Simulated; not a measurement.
**Magnetic state of MnCuAs from several starts**

Aim: find out whether MnCuAs carries moments, and which collinear order costs least.

Main program and level: unnamed code; PBEsol; plane-wave spin-polarised DFT, collinear, default PAW files, self-consistent single point.

In doubt: warnings of the run leave room for a lower electronic state (steps 2, 4, 5), so energies may not be the lowest and differences between runs may mislead.

## 1. The starting structure

Symmetry: P4/nmm, No. 129, tetragonal system. The conventional cell has a = 3.699 Å, b = 3.699 Å, c = 6.408 Å, α = 90.00°, β = 90.00°, γ = 90.00°. Mn has 5 As at 2.49 to 2.64 Å and 4 Cu at 2.84 Å nearest. Nearest to Cu lie 4 As at 2.56 Å and 4 Cu at 2.62 Å and 4 Mn at 2.84 Å. Nearest to As lie 5 Mn at 2.49 to 2.64 Å and 4 Cu at 2.56 Å. Farther neighbours are not listed.

## 2. Order 1, typed as ferro ++

A self-consistent run from these starting moments shows which magnetic state they lead to.

All moments start parallel, the simplest order.

File input.yaml:

```yaml
crystal:
  lattice:
    - [3.699491, 0.0, 0.0]
    - [0.0, 3.699491, 0.0]
    - [0.0, 0.0, 6.408422]
  atoms:
    - { symbol: Mn, position: [0.0, 0.5, 0.16402], spin: 3.5 }
    - { symbol: Mn, position: [0.5, 0.0, 0.83598], spin: 3.5 }
    - { symbol: Cu, position: [0.0, 0.0, 0.5] }
    - { symbol: Cu, position: [0.5, 0.5, 0.5] }
    - { symbol: As, position: [0.0, 0.5, 0.776246] }
    - { symbol: As, position: [0.5, 0.0, 0.223754] }
magnetization:
  spin_polarized: true
kpoints:
  mp_grid: { grid: [10, 10, 6] }
hamiltonian:
  xc: pbesol
scf:
  occupations: { method: fermi_dirac, width: 0.1 }
checkpoint:
  write: ground.run
  compress: false
  write_wavefunctions: false
  write_every: 100000
```

The run is started by

```sh
$ dft run input.yaml --threads 8 --pin off --max-ram 15360MiB --backend cpu --events-out ev --progress --plain --runs-dir out
```

Numbers of over 12 decimals in the logs are rounded to 6 here.

What it wrote:

```text
Engine: dft, aarch64-unknown-linux-gnu
Pseudopotentials: kind: paw
Pseudopotential: Mn, paw, valence charge 15, recommended cutoff 420 eV (normal), Mn.paw
Pseudopotential: Cu, paw, valence charge 19, recommended cutoff 420 eV (normal), Cu.paw
Pseudopotential: As, paw, valence charge 15, recommended cutoff 420 eV (normal), As.paw
Functional definition: PBEsol
  exchange = pbesol_x
  correlation = pbesol_c
Crystal: 6 atoms, lattice volume = 87.707 Å³
Basis set: ecut = 420 eV, 1717 PW (Γ)
Bands: 63, of which v1, the nominal top of the filled ones, is band 49 counted from 1 (48 counted from 0)
Symmetry: 16 space group operations
Space group: P4/nmm (ITA 129), of the structure as read, at distance tolerance 4.4e-5 Å
Magnetic group: BNS 129.411 (UNI 1071), of the structure as read, at distance tolerance 4.4e-5 Å
k-points: 84 of 600
Non-local potential: Mn, projectors of the file, l = 0: 3, l = 1: 2, l = 2: 3, l = 3: 1
Non-local potential: Cu, projectors of the file, l = 0: 3, l = 1: 2, l = 2: 3, l = 3: 1
Non-local potential: As, projectors of the file, l = 0: 2, l = 1: 2, l = 2: 3, l = 3: 1
PAW form: soft (Blöchl's): semilocal exchange-correlation on the pseudo side does not see the compensation charge
PAW frozen core: Mn, regenerated for the run's functional, and the local potential with it (the file was generated under x = pbe(κ = 0.804, μ = 0.219515), c = pbe(β = 0.066725))
PAW frozen core: Cu, regenerated for the run's functional, and the local potential with it (the file was generated under x = pbe(κ = 0.804, μ = 0.219515), c = pbe(β = 0.066725))
PAW frozen core: As, regenerated for the run's functional, and the local potential with it (the file was generated under x = pbe(κ = 0.804, μ = 0.219515), c = pbe(β = 0.066725))
PAW one-centre angular grid: Mn, 590 points (default); XC on 64 Gauss nodes
PAW one-centre angular grid: Cu, 590 points (default); XC on 64 Gauss nodes
PAW one-centre angular grid: As, 590 points (default); XC on 64 Gauss nodes
Initial density: superposition of atomic densities (chi_scale 0.1, normalization cell)
Starting moments: Σ|m| = 7 μB on 2 of 6 sites
Initial wavefunctions: pseudopotential atomic-orbital guess
Functional: x = pbesol(κ = 0.804, μ = 0.123457), c = pbesol(β = 0.046)
SCF iter   1: F=—  HF=-30542.660039 eV  |F-HF|=—  |Δ(HF+E_count)|=         —  Δρ=1.35e-1 (↑1.12e-1 ↓1.35e-1)  dr2=4.62e1  dr2_m=3.30e-1  M=7.309 μB ∫|m|=7.575 μB  β_m=0.30  ethr=3.10e-3  ⟨swp⟩=5.0  Hψ=32684  notcnv=0  defer=64
Mixer restart at iter 1: flushing history
preconditioner: auto → Kerker (q_TF=auto, 2.779 Å⁻¹)  [metal: Δε(μ)=0.005 eV  Ē_g=7.462 eV  σ=0.100 eV  W_gap=0.01  n_scr=36 (ndim 8)  ℏωp=26.9 eV  f_vac=0.000  D(μ)=5.66/eV (n_scr^D=58)]
spin=Collinear: Kerker preconditioning applied to the charge; magnetization (m = ρ↑ − ρ↓) channel mixes plain (no charge-response kernel on spin).
SCF iter   2: F=—  HF=-30541.815539 eV  |F-HF|=—  |Δ(HF+E_count)|=   8.45e-1  Δρ=3.90e-2 (↑3.62e-2 ↓3.90e-2)  dr2=1.59e0  dr2_m=1.34e-1  M=7.258 μB ∫|m|=7.573 μB  β_m=0.27  ethr=3.10e-3  ⟨swp⟩=3.1  Hψ=27046  notcnv=0  defer=369
SCF iter   3: F=—  HF=-30540.683302 eV  |F-HF|=—  |Δ(HF+E_count)|=    1.13e0  Δρ=1.86e-2 (↑1.86e-2 ↓1.63e-2)  dr2=1.06e0  dr2_m=1.06e-1  M=7.279 μB ∫|m|=7.597 μB  β_m=0.41  ethr=1.62e-3  ⟨swp⟩=2.2  Hψ=22454  notcnv=0  defer=465
SCF iter   4: F=—  HF=-30540.904449 eV  |F-HF|=—  |Δ(HF+E_count)|=   2.21e-1  Δρ=1.12e-2 (↑1.01e-2 ↓1.12e-2)  dr2=7.36e-1  dr2_m=3.73e-3  M=7.171 μB ∫|m|=7.536 μB  β_m=0.49  ethr=1.08e-3  ⟨swp⟩=2.0  Hψ=15956  notcnv=0  defer=463
SCF iter   5: F=—  HF=-30540.954250 eV  |F-HF|=—  |Δ(HF+E_count)|=   4.98e-2  Δρ=4.76e-3 (↑3.34e-3 ↓4.76e-3)  dr2=1.12e-1  dr2_m=4.56e-3  M=7.090 μB ∫|m|=7.482 μB  β_m=0.75  ethr=7.51e-4  ⟨swp⟩=2.0  Hψ=12852  notcnv=0  defer=458
SCF iter   6: F=—  HF=-30540.950885 eV  |F-HF|=—  |Δ(HF+E_count)|=         —  Δρ=2.29e-3 (↑1.56e-3 ↓2.29e-3)  dr2=4.57e-3  dr2_m=1.36e-3  M=7.089 μB ∫|m|=7.487 μB  β_m=0.75  ethr=1.15e-4  ⟨swp⟩=2.0  Hψ=16066  notcnv=0  defer=471
Mixer restart at iter 6: flushing history
SCF iter   7: F=—  HF=-30540.952169 eV  |F-HF|=—  |Δ(HF+E_count)|=   1.28e-3  Δρ=1.75e-3 (↑1.56e-3 ↓1.75e-3)  dr2=6.76e-3  dr2_m=2.69e-4  M=7.099 μB ∫|m|=7.497 μB  β_m=0.75  ethr=4.66e-6  ⟨swp⟩=2.0  Hψ=19415  notcnv=0  defer=471
SCF iter   8: F=—  HF=-30540.951755 eV  |F-HF|=—  |Δ(HF+E_count)|=   4.13e-4  Δρ=1.77e-3 (↑1.36e-3 ↓1.77e-3)  dr2=4.50e-3  dr2_m=2.36e-4  M=7.107 μB ∫|m|=7.504 μB  β_m=0.64  ethr=4.66e-6  ⟨swp⟩=2.0  Hψ=18979  notcnv=0  defer=471
SCF iter   9: F=—  HF=-30540.951140 eV  |F-HF|=—  |Δ(HF+E_count)|=   6.16e-4  Δρ=6.41e-4 (↑6.41e-4 ↓4.84e-4)  dr2=2.57e-4  dr2_m=1.74e-4  M=7.117 μB ∫|m|=7.513 μB  β_m=0.63  ethr=4.60e-6  ⟨swp⟩=2.0  Hψ=13350  notcnv=0  defer=471
SCF iter  10: F=—  HF=-30540.950972 eV  |F-HF|=—  |Δ(HF+E_count)|=   1.68e-4  Δρ=1.39e-4 (↑1.39e-4 ↓1.20e-4)  dr2=7.48e-5  dr2_m=3.37e-6  M=7.119 μB ∫|m|=7.514 μB  β_m=0.73  ethr=2.62e-7  ⟨swp⟩=2.0  Hψ=17717  notcnv=0  defer=471
SCF iter  11: F=—  HF=-30540.950963 eV  |F-HF|=—  |Δ(HF+E_count)|=   9.32e-6  Δρ=1.03e-4 (↑1.03e-4 ↓4.51e-5)  dr2=2.24e-5  dr2_m=1.04e-6  M=7.118 μB ∫|m|=7.514 μB  β_m=0.65  ethr=7.63e-8  ⟨swp⟩=2.0  Hψ=13432  notcnv=0  defer=471
SCF iter  12: F=—  HF=-30540.950962 eV  |F-HF|=—  |Δ(HF+E_count)|=   1.01e-6  Δρ=2.81e-5 (↑1.67e-5 ↓2.81e-5)  dr2=3.48e-6  dr2_m=1.90e-7  M=7.117 μB ∫|m|=7.514 μB  β_m=0.78  ethr=2.29e-8  ⟨swp⟩=2.7  Hψ=16185  notcnv=0  defer=471
SCF iter  13: F=—  HF=-30540.950963 eV  |F-HF|=—  |Δ(HF+E_count)|=   7.40e-7  Δρ=1.31e-5 (↑1.00e-5 ↓1.31e-5)  dr2=5.91e-7  dr2_m=1.82e-8  M=7.116 μB ∫|m|=7.513 μB  β_m=0.89  ethr=3.55e-9  ⟨swp⟩=1.8  Hψ=11996  notcnv=0  defer=471
SCF iter  14: F=—  HF=-30540.950963 eV  |F-HF|=—  |Δ(HF+E_count)|=   8.80e-8  Δρ=1.40e-5 (↑1.23e-5 ↓1.40e-5)  dr2=5.64e-7  dr2_m=1.13e-9  M=7.116 μB ∫|m|=7.513 μB  β_m=0.95  ethr=6.03e-10  ⟨swp⟩=2.1  Hψ=12099  notcnv=0  defer=471
SCF iter  15: F=-30540.950963 eV  HF=-30540.950963 eV  |F-HF|=2.28e-8  |Δ(HF+E_count)|=   8.50e-8  Δρ=4.53e-6 (↑2.22e-6 ↓4.53e-6)  dr2=3.41e-8  dr2_m=1.54e-9  M=7.116 μB ∫|m|=7.513 μB  ethr=1.02e-10  ⟨swp⟩=1.8  Hψ=25319  notcnv=0
SCF 1 converged in 15 iterations: F = -30540.950963 eV  dr2 = 3.41e-8
  greatest PAW one-centre occupation: 1.003 electrons in one spin orbital (limit 2), on the Mn atom at site 1 (counted from 0), in its partial waves of l = 1
WARN: an SCF from antiferromagnetic starting moments (-3.50, 3.50, 0.00, 0.00, 0.00, 0.00 Bohr magnetons, atom by atom) was not made, by what the run has read of turns of its moments that order reads lower: the deck asks for what bars it, or types moments that do (magnetization.spin_polarized, in the input reference, names some of the keys), or the run goes by scf.lower_state_search: light, the default, which as a rule tries one only behind a close that has lost an order of both signs, or on which an open d or half-filled 4f shell of a PAW file has lost a moment that was set nearer to Hund's than to what is left; [rest of the remark cut]
SCF converged after 15 iterations
Magnetization: 7.1164 μB (52.5582 up, 45.4418 down)
Absolute magnetization: 7.5194 μB (∫|ρ↑−ρ↓|, with the PAW one-centre terms)
Spin contamination: 0.2886 ħ² per cell (⟨S²⟩ above its minimum at these occupations)
Per-site moments (μB) at R_I (Å): [(3.344489, 1.025071), (3.344489, 1.025071), (0.035679, 1.056155), (0.035679, 1.056155), (-0.025188, 1.025071), (-0.025188, 1.025071)]
Free energy (F): -30540.950963 eV
Harris-Foulkes:  -30540.950963 eV  (|F-HF|=2.28e-8)
Internal energy: -30540.827238 eV  (E = F + TS)
E sigma→0 (E₀):  -30540.889100 eV
Entropy (-TS):   -0.123725 eV (-20.621 meV/atom)
Fermi energy:    15.209033 eV
--- Per-component energies (eV) ---
  E_band       = -1606.109719
  E_kinetic    = 1415.189359
  E_local      = -16239.932271  (includes V_loc(G=0)·N_el)
  E_nonlocal   = -45.776630
  E_hartree    = 7500.334393
  E_xc         = -558.626754
  E_vxc        = -676.209599  (∫ρ·V_xc dr)
  E_paw        = -9396.228346  (= ΣΔE_a)
  E_vpaw       = -1060.053207  (= ΣTr[D̂ρ^β])
  E_aug_tail   = 0.000458  (compensation charges beyond the density's cutoff)
  E_ewald      = -13218.472009
  E_core_change = 2.684562  (= ΣΔE_core)
  E_smearing   = -0.123725  (= −TS)
  E_closure    = 0.000000  (closes the sum)
  Σ components = -30540.950963   (vs F -30540.950963, Δ=0.00e0)
```

The job ended after 10 s (8 threads of Arm Neoverse V2, shared host; peak memory 1 GiB; 77 s of CPU time).

Site moment by atom:

```tsv
atom	site moment (μB)
Mn1	3.34
Mn2	3.34
Cu3	0.04
Cu4	0.04
As5	-0.03
As6	-0.03
```

The run ends ferromagnetic, with moments up to 3.34 μB.

## 3. Run 2 (antiferro +−)

Now an order with opposed moments, at the same cutoff and smearing.

input.yaml: that of step 2 with these lines changed.

```diff
@@ -7,3 +7,3 @@
     - { symbol: Mn, position: [0.0, 0.5, 0.16402], spin: 3.5 }
-    - { symbol: Mn, position: [0.5, 0.0, 0.83598], spin: 3.5 }
+    - { symbol: Mn, position: [0.5, 0.0, 0.83598], spin: -3.5 }
     - { symbol: Cu, position: [0.0, 0.0, 0.5] }
```

What it wrote:

```text
[...]
Crystal: 6 atoms, lattice volume = 87.707 Å³
Basis set: ecut = 420 eV, 1717 PW (Γ)
Bands: 63, of which v1, the nominal top of the filled ones, is band 49 counted from 1 (48 counted from 0)
Symmetry: 8 space group operations
[...]
k-points: 84 of 600 (time reversal used)
[...]
Starting moments: Σ|m| = 7 μB on 2 of 6 sites
Starting magnetic order: antiferromagnet; an inversion exchanges its spin sublattices: spin-degenerate at every k-point
[...]
SCF iter   1: F=—  HF=-30542.871716 eV  |F-HF|=—  |Δ(HF+E_count)|=         —  Δρ=1.17e-1 (↑1.17e-1 ↓1.17e-1)  dr2=4.13e1  dr2_m=1.64e-1  M=-0.000 μB ∫|m|=7.375 μB  β_m=0.30  ethr=3.10e-3  ⟨swp⟩=4.8  Hψ=32872  notcnv=0  defer=135
[...]
SCF iter  14: F=-30541.237368 eV  HF=-30541.237368 eV  |F-HF|=2.69e-8  |Δ(HF+E_count)|=   3.05e-9  Δρ=3.18e-6 (↑2.76e-6 ↓3.18e-6)  dr2=2.83e-8  dr2_m=1.62e-10  M=0.000 μB ∫|m|=7.500 μB  ethr=2.79e-11  ⟨swp⟩=1.4  Hψ=23916  notcnv=0
SCF 1 converged in 14 iterations: F = -30541.237368 eV  dr2 = 2.83e-8
[...]
SCF converged after 14 iterations
Magnetization: 0.0000 μB (49.0000 up, 49.0000 down)
Absolute magnetization: 7.5631 μB (∫|ρ↑−ρ↓|, with the PAW one-centre terms)
[...]
Per-site moments (μB) at R_I (Å): [(3.339408, 1.025071), (-3.339396, 1.025071), (2.443852010377412e-7, 1.056155), (2.4438520124346865e-7, 1.056155), (0.00404406, 1.025071), (-0.00404633, 1.025071)]
Free energy (F): -30541.237368 eV
[...]
Internal energy: -30541.159336 eV  (E = F + TS)
E sigma→0 (E₀):  -30541.198352 eV
Entropy (-TS):   -0.078032 eV (-13.005 meV/atom)
Fermi energy:    15.352525 eV
[...]
```

It took 17 s on 8 threads; peak memory 0.99 GiB; 2.2 min of CPU time.

Site moment by atom:

```tsv
atom	site moment (μB)
Mn1	3.34
Mn2	-3.34
Cu3	0.00
Cu4	0.00
As5	0.00
As6	0.00
```

The run ends antiferromagnetic, with moments up to 3.34 μB, 47.7 meV an atom below the first run in free energy.

## 4. Start 3: antiferro q=(0,0,1/2) +−+−

Wavevectors q are in fractions of the reciprocal vectors of the first cell as typed.

The cell is doubled to 12 atoms to hold this order.

input.yaml, the sections that differ from step 3:

```yaml
crystal:
  lattice:
    - [3.699491, 0.0, 0.0]
    - [0.0, 3.699491, 0.0]
    - [0.0, 0.0, 12.816844]
  atoms:
    - { symbol: Mn, position: [0.0, 0.5, 0.08201], spin: 3.5 }
    - { symbol: Mn, position: [0.0, 0.5, 0.58201], spin: -3.5 }
    - { symbol: Mn, position: [0.5, 0.0, 0.41799], spin: 3.5 }
    - { symbol: Mn, position: [0.5, 0.0, 0.91799], spin: -3.5 }
    - { symbol: Cu, position: [0.0, 0.0, 0.25] }
    - { symbol: Cu, position: [0.0, 0.0, 0.75] }
    - { symbol: Cu, position: [0.5, 0.5, 0.25] }
    - { symbol: Cu, position: [0.5, 0.5, 0.75] }
    - { symbol: As, position: [0.0, 0.5, 0.388123] }
    - { symbol: As, position: [0.0, 0.5, 0.888123] }
    - { symbol: As, position: [0.5, 0.0, 0.111877] }
    - { symbol: As, position: [0.5, 0.0, 0.611877] }
kpoints:
  mp_grid: { grid: [10, 10, 3] }
# magnetization, hamiltonian, scf, checkpoint: as in step 3
```

What it wrote:

```text
[...]
Crystal: 12 atoms, lattice volume = 175.414 Å³
Basis set: ecut = 420 eV, 3427 PW (Γ)
Bands: 126, of which v1, the nominal top of the filled ones, is band 98 counted from 1 (97 counted from 0)
Symmetry: 16 space group operations
[...]
k-points: 42 of 300
[...]
Starting moments: Σ|m| = 14 μB on 4 of 12 sites
[...]
Free energy (F): -61082.349601 eV
[...]
Internal energy: -61082.167770 eV  (E = F + TS)
E sigma→0 (E₀):  -61082.258685 eV
Entropy (-TS):   -0.181832 eV (-15.153 meV/atom)
Fermi energy:    15.347210 eV
[...]
[key lines of the parts left out:]
SCF converged after 15 iterations
Magnetization: 0.0000 μB (98.0000 up, 98.0000 down)
```

Wall time 18 s (8 threads); peak memory 2 GiB; 2.2 min of CPU time.

Site moment by atom:

```tsv
atom	site moment (μB)
Mn1	3.35
Mn2	-3.35
Mn3	3.35
Mn4	-3.35
Cu5	0.04
Cu6	-0.04
Cu7	0.04
Cu8	-0.04
As9	0.02
As10	-0.02
As11	0.02
As12	-0.02
```

The run ends antiferromagnetic, with moments up to 3.35 μB, 37.3 meV an atom below the first run in free energy.

## 5. Start 4: antiferro q=(1/2,1/2,1/2) +−+−

The density is converged from the given moments; the state reached depends on that start.

The cell is doubled to 12 atoms to hold this order.

This run holds the same structure in another cell (a 3.699 → 7.399 Å, b 3.699 → 5.232 Å, c 12.817 → 7.400 Å, α 90.0 → 69.3°, β 90.0 → 60.0°, γ 90.0 → 45.0°).

input.yaml, the sections that differ from step 4:

```yaml
crystal:
  lattice:
    - [7.398982, 0.0, 0.0]
    - [3.699491, 3.699491, 0.0]
    - [3.699491, 0.0, 6.408422]
  atoms:
    - { symbol: Mn, position: [0.66799, 0.5, 0.16402], spin: 3.5 }
    - { symbol: Mn, position: [0.16799, 0.5, 0.16402], spin: -3.5 }
    - { symbol: Mn, position: [0.83201, 0.0, 0.83598], spin: 3.5 }
    - { symbol: Mn, position: [0.33201, 0.0, 0.83598], spin: -3.5 }
    - { symbol: Cu, position: [0.75, 0.0, 0.5] }
    - { symbol: Cu, position: [0.25, 0.0, 0.5] }
    - { symbol: Cu, position: [0.75, 0.5, 0.5] }
    - { symbol: Cu, position: [0.25, 0.5, 0.5] }
    - { symbol: As, position: [0.361877, 0.5, 0.776246] }
    - { symbol: As, position: [0.861877, 0.5, 0.776246] }
    - { symbol: As, position: [0.138123, 0.0, 0.223754] }
    - { symbol: As, position: [0.638123, 0.0, 0.223754] }
kpoints:
  mp_grid: { grid: [10, 10, 10] }
# magnetization, hamiltonian, scf, checkpoint: as in step 4
```

What it wrote:

```text
[...]
Crystal: 12 atoms, lattice volume = 175.414 Å³
Basis set: ecut = 420 eV, 3429 PW (Γ)
Bands: 126, of which v1, the nominal top of the filled ones, is band 98 counted from 1 (97 counted from 0)
Symmetry: 8 space group operations
[...]
k-points: 171 of 1000
[...]
Starting moments: Σ|m| = 14 μB on 4 of 12 sites
[...]
Free energy (F): -61082.166056 eV
[...]
Internal energy: -61081.967464 eV  (E = F + TS)
E sigma→0 (E₀):  -61082.066760 eV
Entropy (-TS):   -0.198592 eV (-16.549 meV/atom)
Fermi energy:    15.236451 eV
[...]
[key lines of the parts left out:]
SCF converged after 14 iterations
Magnetization: 0.0000 μB (98.0000 up, 98.0000 down)
```

The job ended after 59 s (8 threads; peak memory 4.5 GiB).

The run ends antiferromagnetic, with moments up to 3.34 μB, 22.0 meV an atom below the first run in free energy.

[end of part 1 of 2]

[Logs and program files are shortened in this print: banners, set-up blocks, solver, clock and traceback lines can be left out without a mark of their own.]

[Logs are printed without paths, hosts, clocks, repeated set-up lines and the standing remarks that a program may print on its own settings, such as how far it seeks lower states.]

[Hosts, paths, dates, database ids (printed as entryN), source tags and the programs' standing remarks are cut or masked in the printed files.]

[Where a cell is said to come from a database of computed structures, the database is the Materials Project.]
